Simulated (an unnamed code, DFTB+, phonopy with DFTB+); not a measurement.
**Sr2H3I (P-3m1): cheap methods against DFT phonons**

Aim: how near do cheap force models come to DFT for the phonons of Sr2H3I (P-3m1)?

Program: the unnamed code. Level of theory: DFT PBEsol, scalar-relativistic, plane waves, PAW (first level). Results are calculated unless marked as measured.

**1. Set-up**

Symmetry: P-3m1, No. 164, trigonal system. Conventional cell: a = 4.243 Å, b = 4.243 Å, c = 7.683 Å, α = 90.00°, β = 90.00°, γ = 120.00°. Sr has 7 H at 2.47 to 2.81 Å and 3 I at 3.48 Å nearest. Nearest to H lie 6 H at 2.68 Å and 6 Sr at 2.81 Å. H has 4 Sr at 2.47 Å nearest. Nearest to I lie 6 Sr at 3.48 Å. Farther neighbours and most contacts between anions are not listed.

**2. A first look**

A cheap run with smearing and empty bands tells whether the crystal has a gap, which sets the smearing width and the k meshes later on.

File input.yaml:

```yaml
crystal:
  lattice:
    - [4.24272877, 0.0, 0.0]
    - [-2.12136438, 3.67431089, 0.0]
    - [0.0, 0.0, 7.68274743]
  atoms:
    - { symbol: Sr, position: [0.66666667, 0.33333333, 0.67865529] }
    - { symbol: Sr, position: [0.33333333, 0.66666667, 0.32134471] }
    - { symbol: H, position: [0.0, 0.0, 0.5] }
    - { symbol: H, position: [0.66666667, 0.33333333, 0.3572515] }
    - { symbol: H, position: [0.33333333, 0.66666667, 0.6427485] }
    - { symbol: I, position: [0.0, 0.0, 0.0] }
kpoints:
  mp_grid: { grid: [6, 6, 4] }
hamiltonian:
  xc: pbesol
scf:
  occupations: { method: gaussian, width: 0.1 }
output:
  forces: true
  stress: true
  eigenvalues: true
```

The run is started by

```bash
dft run input.yaml --threads 2 --pin off --max-ram 5120MiB --backend cpu --events-out ev --progress --plain --runs-dir out
```

Numbers of over 12 decimals in the logs are rounded to 6 here.

Output:

```text
Engine: dft, x86_64-unknown-linux-gnu
Pseudopotentials: kind: paw
Pseudopotential: Sr, paw, valence charge 10, recommended cutoff 420 eV (normal), Sr.paw
Pseudopotential: H, paw, valence charge 1, recommended cutoff 420 eV (normal), H.paw
Pseudopotential: I, paw, valence charge 17, recommended cutoff 420 eV (normal), I.paw
Functional definition: PBEsol
  exchange = pbesol_x
  correlation = pbesol_c
Crystal: 6 atoms, lattice volume = 119.767 Å³
Basis set: ecut = 420 eV, 2335 PW (Γ), exchange–correlation on 60×60×108 points (8 copies of the dense FFT grid, shifted against one another)
Bands: 26, of which v1, the nominal top of the filled ones, is band 20 counted from 1 (19 counted from 0)
Symmetry: 12 space group operations
Space group: P-3m1 (ITA 164), of the structure as read, at distance tolerance 4.9e-5 Å
k-points: 24 of 144
Non-local potential: Sr, projectors of the file, l = 0: 3, l = 1: 2, l = 2: 2
[...]
atom   1  Sr     0.00000000    -0.00000000     0.00168133
  atom   2  Sr     0.00000000     0.00000000    -0.00168133
  atom   3  H      0.00000000    -0.00000000     0.00000000
  atom   4  H     -0.00000000     0.00000000     0.02346638
  atom   5  H      0.00000000    -0.00000000    -0.02346638
  atom   6  I     -0.00000000     0.00000000     0.00000000
  max |Σ_I F_I| component: 5.55e-17 eV/Å
--- Stress (GPa, compression-positive) ---
       -1.724347       0.000000       0.000000
        0.000000      -1.724347      -0.000000
        0.000000      -0.000000      -1.792936
  P = ⅓ Tr σ = -1.7472 GPa (-17.472 kbar)
--- Band table (eV; the first three rows and the last of 24) ---
  k-point 0: bands = [... 16 lower, 4.6805, 4.7076, 4.7076, 7.0505, 9.8388, 9.9360, 9.9360, 10.0031, ... 1 higher]
  k-point 1: bands = [... 16 lower, 4.4888, 4.7002, 4.7002, 7.1001, 9.7874, 9.7981, 9.7981, 10.2472, ... 1 higher]
  k-point 2: bands = [... 16 lower, 4.0442, 4.6928, 4.6928, 7.1586, 9.6103, 9.7129, 9.7129, 10.5475, ... 1 higher]
  k-point 23: bands = [... 16 lower, 3.2901, 4.3364, 4.3364, 4.5240, 10.0563, 10.0926, 10.0926, 11.2910, ... 1 higher]
[key lines of the parts left out:]
SCF converged after 6 iterations
Free energy (F): -14468.989125 eV
Fermi energy:    8.091091 eV
```

It took 3.1 s on 2 threads of AMD EPYC 7R43, shared host; peak memory 0.44 GiB.

Worked out from the results:

* pressure: -1.747 GPa
* gap on the k-mesh: 1.874 eV
* volume per atom: 19.96 Å³

A gap of 1.9 eV opens on this mesh, so the crystal is taken as an insulator; the start stands at -1.7 GPa.

**3. Relaxing the cell and atoms**

Harmonic phonons need atoms free of forces, and the cell at zero pressure is wanted, so the reference level first brings cell and atoms to rest.

Changes to input.yaml since step 2:

```diff
@@ -17,3 +17,3 @@
 scf:
-  occupations: { method: gaussian, width: 0.1 }
+  occupations: { method: gaussian, width: 0.02 }
 output:
@@ -22 +22,6 @@
   eigenvalues: true
+relax:
+  adjacent_minimum: "off"
+  f_tol: 0.005
+  max_steps: 80
+  cell: { stress_tol: 0.05 }
```

Output:

```text
[...]
Crystal: 6 atoms, lattice volume = 119.767 Å³
Basis set: ecut = 420 eV, 2335 PW (Γ), exchange–correlation on 60×60×108 points (8 copies of the dense FFT grid, shifted against one another)
Bands: 26, of which v1, the nominal top of the filled ones, is band 20 counted from 1 (19 counted from 0)
Symmetry: 12 space group operations
[...]
k-points: 24 of 144
[...]
SCF iter   1: F=—  HF=-14468.997828 eV  |F-HF|=—  |Δ(HF+E_count)|=         —  Δρ=5.81e-3  dr2=3.64e-2  ethr=1.77e-3  ⟨swp⟩=12.5  Hψ=4042  notcnv=0
[...]
SCF iter   6: F=-14468.989125 eV  HF=-14468.989125 eV  |F-HF|=7.81e-9  |Δ(HF+E_count)|=   3.66e-7  Δρ=4.30e-6  dr2=3.00e-8  ethr=2.50e-10  ⟨swp⟩=12.0  Hψ=3426  notcnv=0
SCF 1 converged in 6 iterations: F = -14468.989125 eV  dr2 = 3.00e-8
[...]
relax step   1: F+E_penalty+E_count = -14468.98912514 eV  Δ(F+E_penalty+E_count) = +0.000e0 eV  max|allowed force component| = 2.346e-2 eV/Å  Δτ_max = 0.0000 Å  P = -1.747 GPa  Ω = 119.767 Å³  (6 SCF iters, dr2 threshold 1.00e-7 eV, accepted)
[...]
relax step   2: F+E_penalty+E_count = -14469.01547131 eV  Δ(F+E_penalty+E_count) = -2.635e-2 eV  max|allowed force component| = 2.627e-1 eV/Å  Δτ_max = 0.0170 Å  P = +0.728 GPa  Ω = 111.941 Å³  energy of the carried Pulay correction = +2.515e-3 eV  (6 SCF iters, dr2 threshold 6.00e-7 eV, accepted)
[...]
relax step   4: F+E_penalty+E_count = -14469.02618481 eV  Δ(F+E_penalty+E_count) = -1.071e-2 eV  max|allowed force component| = 1.393e-2 eV/Å  Δτ_max = 0.0281 Å  P = -0.131 GPa  Ω = 113.970 Å³  energy of the carried Pulay correction = +1.847e-3 eV  (9 SCF iters, accepted)
[...]
relax step   6: F+E_penalty+E_count = -14469.02658918 eV  Δ(F+E_penalty+E_count) = -3.993e-5 eV  max|allowed force component| = 4.428e-3 eV/Å  Δτ_max = 0.0029 Å  P = -0.011 GPa  Ω = 113.576 Å³  energy of the carried Pulay correction = +1.976e-3 eV  (5 SCF iters, dr2 threshold 4.56e-9 eV, accepted)
[...]
relax step   7: F+E_penalty+E_count = -14469.02479353 eV  Δ(F+E_penalty+E_count) = +1.796e-3 eV  max|allowed force component| = 4.442e-3 eV/Å  Δτ_max = 0.0000 Å  P = -0.021 GPa  Ω = 113.576 Å³  stress off target by 2.17e-2 GPa  SCF on the basis re-selected at this cell (its energy is not comparable with the rows above)  (4 SCF iters)
basis re-selected at this cell: Δ(F+E_penalty+E_count) = +1.796e-3 eV, ΔP = -0.011 GPa vs the last step (what re-selecting the basis moved, of the pressure what is left beyond the Pulay correction that the steps carried, after the strain that the cell walked since its last selection, with what the two solves' SCF thresholds leave and, on support functions, any second-order correction that the steps lacked; it is no m [...]
SCF converged after 4 iterations
Free energy (F): -14469.024794 eV
[...]
Internal energy: -14469.024794 eV  (E = F + TS)
E sigma→0 (E₀):  -14469.024794 eV
Fermi energy:    8.700989 eV
[...]
--- Forces (eV/Å), atoms counted from 1 ---
  atom   1  Sr    -0.00000000    -0.00000000     0.00444221
  atom   2  Sr     0.00000000     0.00000000    -0.00444221
  atom   3  H      0.00000000    -0.00000000     0.00000000
  atom   4  H      0.00000000     0.00000000    -0.00162221
  atom   5  H      0.00000000    -0.00000000     0.00162221
  atom   6  I      0.00000000     0.00000000     0.00000000
  max |Σ_I F_I| component: 5.58e-17 eV/Å
--- Stress (GPa, compression-positive) ---
       -0.021716      -0.000000      -0.000000
       -0.000000      -0.021716      -0.000000
       -0.000000      -0.000000      -0.020786
  P = ⅓ Tr σ = -0.0214 GPa (-0.214 kbar)
--- Band table (eV; the first three rows and the last of 24) ---
  k-point 0: bands = [... 16 lower, 5.2080, 5.2080, 5.2096, 7.6304, 10.3676, 10.5023, 10.5023, 10.5940, ... 2 higher]
  k-point 1: bands = [... 16 lower, 5.0220, 5.1988, 5.1988, 7.6821, 10.3563, 10.3563, 10.3675, 10.8538, ... 2 higher]
  k-point 2: bands = [... 16 lower, 4.6053, 5.1896, 5.1896, 7.7443, 10.2506, 10.2604, 10.2604, 11.2042, ... 2 higher]
  k-point 23: bands = [... 16 lower, 3.7289, 4.8778, 4.8778, 5.0041, 10.7076, 10.7308, 10.7308, 12.0162, ... 2 higher]
--- Relaxed structure (6 steps of the walk, 5 accepted, 1 SCFs on fresh bases) ---
  F+E_penalty+E_count = -14469.02479353 eV   max|allowed force component| = 4.442e-3 eV/Å   (the final SCF, on the basis selected at the relaxed cell)
  cell:  # Å, volume = 113.5758 Å³
    - [4.174761, -2.8405058627829147e-9, 0]
    - [-2.087380, 3.615449, 0]
    - [0, 0, 7.524750]
  atoms:
    - { symbol: Sr, position: [0.666667, 0.333333, 0.680008] }
    - { symbol: Sr, position: [0.333333, 0.666667, 0.319992] }
    - { symbol: H, position: [0, 0, 0.500000] }
    - { symbol: H, position: [0.666667, 0.333333, 0.355939] }
    - { symbol: H, position: [0.333333, 0.666667, 0.644061] }
    - { symbol: I, position: [0, 0, 0.0] }
```

It took 15 s on 2 threads; peak memory 0.46 GiB.

Step by step:

```
step  energy less that of the first step (eV)  largest force component (eV/Å)  pressure (GPa)  volume (Å³)
   1                                   0.0000                          0.0235           -1.75       119.77
   2                                  -0.0263                          0.2627            0.73       111.94
   3                                   0.0410                          0.7751            0.61       111.38
   4                                  -0.0371                          0.0139           -0.13       113.97
   5                                  -0.0374                          0.0085           -0.02       113.60
   6                                  -0.0375                          0.0044           -0.01       113.58
  7*                                  -0.0357                          0.0044           -0.02       113.58
```

Relaxation steps marked * repeat the geometry before them on a plane-wave basis chosen anew for their cell, so energy and pressure can jump there. Relaxation step 3 was tried and not accepted.

The run keeps the 12 symmetry operations that it works with, so distortions that break them were not tested.

```
conventional cell, symmetrised  before  after  change
                         a (Å)   4.243  4.175  -1.6 %
                         b (Å)   4.243  4.175  -1.6 %
                         c (Å)   7.683  7.525  -2.1 %
              volume (Å³/atom)   19.96  18.93  -5.2 %
```

The atoms that moved most (Å, as changes of fractional coordinates times the final cell):

```
atom     dx     dy      dz  length
 Sr1  0.000  0.000   0.010   0.010
 Sr2  0.000  0.000  -0.010   0.010
  H5  0.000  0.000   0.010   0.010
  H4  0.000  0.000  -0.010   0.010
```

Worked out from the results:

* pressure: -0.02141 GPa
* gap on the k-mesh: 1.914 eV
* volume per atom: 18.93 Å³

**4. Tight relaxation**

Linear response wants forces and stress near zero, so the relaxation is tightened. Mesh or smearing change with it, which can move the cell a little.

File input.yaml:

```yaml
crystal:
  lattice:
    - [4.1747609501, -2.8e-09, 0.0]
    - [-2.0873804726, 3.6154490389, 0.0]
    - [0.0, 0.0, 7.5247495715]
  atoms:
    - { symbol: Sr, position: [0.6666666667, 0.3333333333, 0.6800082929] }
    - { symbol: Sr, position: [0.3333333333, 0.6666666667, 0.3199917071] }
    - { symbol: H, position: [0.0, 0.0, 0.5] }
    - { symbol: H, position: [0.6666666667, 0.3333333333, 0.3559392231] }
    - { symbol: H, position: [0.3333333333, 0.6666666667, 0.6440607769] }
    - { symbol: I, position: [0.0, 0.0, 0.0] }
kpoints:
  mp_grid: { grid: [6, 6, 4] }
hamiltonian:
  xc: pbesol
scf:
  occupations: { method: fixed }
output:
  forces: true
  stress: true
  eigenvalues: true
relax:
  adjacent_minimum: "off"
  f_tol: 0.001
  max_steps: 60
  cell: { stress_tol: 0.01 }
```

Output:

```text
[...]
Crystal: 6 atoms, lattice volume = 113.576 Å³
Basis set: ecut = 420 eV, 2215 PW (Γ), exchange–correlation on 60×60×108 points (8 copies of the dense FFT grid, shifted against one another)
Bands: 26, of which v1, the nominal top of the filled ones, is band 20 counted from 1 (19 counted from 0)
Symmetry: 12 space group operations
[...]
k-points: 24 of 144
[...]
SCF iter   1: F=—  HF=-14469.034213 eV  |F-HF|=—  |Δ(HF+E_count)|=         —  Δρ=5.94e-3  dr2=3.62e-2  ethr=1.77e-3  ⟨swp⟩=6.4  Hψ=2909  notcnv=0  defer=79
[...]
SCF iter   6: F=-14469.024794 eV  HF=-14469.024794 eV  |F-HF|=1.02e-8  |Δ(HF+E_count)|=   2.58e-7  Δρ=3.35e-6  dr2=1.20e-8  ethr=2.50e-10  ⟨swp⟩=16.7  Hψ=4741  notcnv=0
SCF 1 converged in 6 iterations: F = -14469.024794 eV  dr2 = 1.20e-8
[...]
relax step   1: F+E_penalty+E_count = -14469.02479353 eV  Δ(F+E_penalty+E_count) = +0.000e0 eV  max|allowed force component| = 4.447e-3 eV/Å  Δτ_max = 0.0000 Å  P = -0.021 GPa  Ω = 113.576 Å³  (6 SCF iters, dr2 threshold 1.00e-7 eV, accepted)
[...]
relax step   2: F+E_penalty+E_count = -14469.02480765 eV  Δ(F+E_penalty+E_count) = -1.412e-5 eV  max|allowed force component| = 1.378e-2 eV/Å  Δτ_max = 0.0021 Å  P = -0.005 GPa  Ω = 113.497 Å³  energy of the carried Pulay correction = +2.597e-5 eV  (5 SCF iters, dr2 threshold 1.24e-9 eV, rejected (line search))
[...]
relax step   4: F+E_penalty+E_count = -14469.02480601 eV  Δ(F+E_penalty+E_count) = +1.782e-5 eV  max|allowed force component| = 5.035e-4 eV/Å  Δτ_max = 0.0000 Å  P = -0.005 GPa  Ω = 113.513 Å³  stress off target by 9.34e-3 GPa  SCF on the basis re-selected at this cell (its energy is not comparable with the rows above)  (4 SCF iters)
[...]
SCF converged after 4 iterations
Free energy (F): -14469.024806 eV
[...]
Internal energy: -14469.024806 eV  (E = F + TS)
E sigma→0 (E₀):  -14469.024806 eV
Fermi energy:    7.750494 eV
[...]
--- Forces (eV/Å), atoms counted from 1 ---
  atom   1  Sr    -0.00000000     0.00000000     0.00050346
  atom   2  Sr     0.00000000    -0.00000000    -0.00050346
  atom   3  H     -0.00000000     0.00000000     0.00000000
  atom   4  H      0.00000000    -0.00000000     0.00010863
  atom   5  H     -0.00000000     0.00000000    -0.00010863
  atom   6  I     -0.00000000     0.00000000     0.00000000
  max |Σ_I F_I| component: 1.11e-16 eV/Å
--- Stress (GPa, compression-positive) ---
       -0.002868       0.000000      -0.000000
        0.000000      -0.002868       0.000000
       -0.000000       0.000000      -0.009336
  P = ⅓ Tr σ = -0.0050 GPa (-0.050 kbar)
--- Band table (eV; the first three rows and the last of 24) ---
  k-point 0: bands = [... 16 lower, 5.2123, 5.2123, 5.2170, 7.6365, 10.3715, 10.5087, 10.5087, 10.6012, ... 2 higher]
  k-point 1: bands = [... 16 lower, 5.0291, 5.2030, 5.2030, 7.6882, 10.3627, 10.3627, 10.3722, 10.8611, ... 2 higher]
  k-point 2: bands = [... 16 lower, 4.6119, 5.1938, 5.1938, 7.7505, 10.2566, 10.2666, 10.2666, 11.2125, ... 2 higher]
  k-point 23: bands = [... 16 lower, 3.7331, 4.8846, 4.8846, 5.0101, 10.7148, 10.7378, 10.7378, 12.0241, ... 2 higher]
--- Relaxed structure (3 steps of the walk, 2 accepted, 1 SCFs on fresh bases) ---
[...]
cell:  # Å, volume = 113.5130 Å³
    - [4.174110, -2.8140691090274816e-9, 0]
    - [-2.087055, 3.614885, 0]
    - [0, 0, 7.522933]
  atoms:
    - { symbol: Sr, position: [0.666667, 0.333333, 0.680083] }
    - { symbol: Sr, position: [0.333333, 0.666667, 0.319917] }
    - { symbol: H, position: [0, 0, 0.5] }
    - { symbol: H, position: [0.666667, 0.333333, 0.355803] }
    - { symbol: H, position: [0.333333, 0.666667, 0.644197] }
    - { symbol: I, position: [0, 0, 0] }
```

Elapsed: 7.7 s, on 2 threads; peak memory 0.46 GiB; 15 s of CPU time.

Little changed from the start: no atom moved by 0.005 Å and no cell edge by 0.1 %.

Worked out from the results:

* pressure: -0.005024 GPa
* gap on the k-mesh: 1.911 eV
* volume per atom: 18.92 Å³

The pressure is down to 0.005 GPa, small enough for phonons.

(Continued in part 2 of 4.)

[Host names and launcher messages were left out of these logs when they were recorded.]

[Logs are printed without paths, hosts, clocks, repeated set-up lines and the standing remarks that a program may print on its own settings, such as how far it seeks lower states.]

[Hosts, paths, dates, database ids (printed as entryN), source tags and the programs' standing remarks are cut or masked in the printed files.]
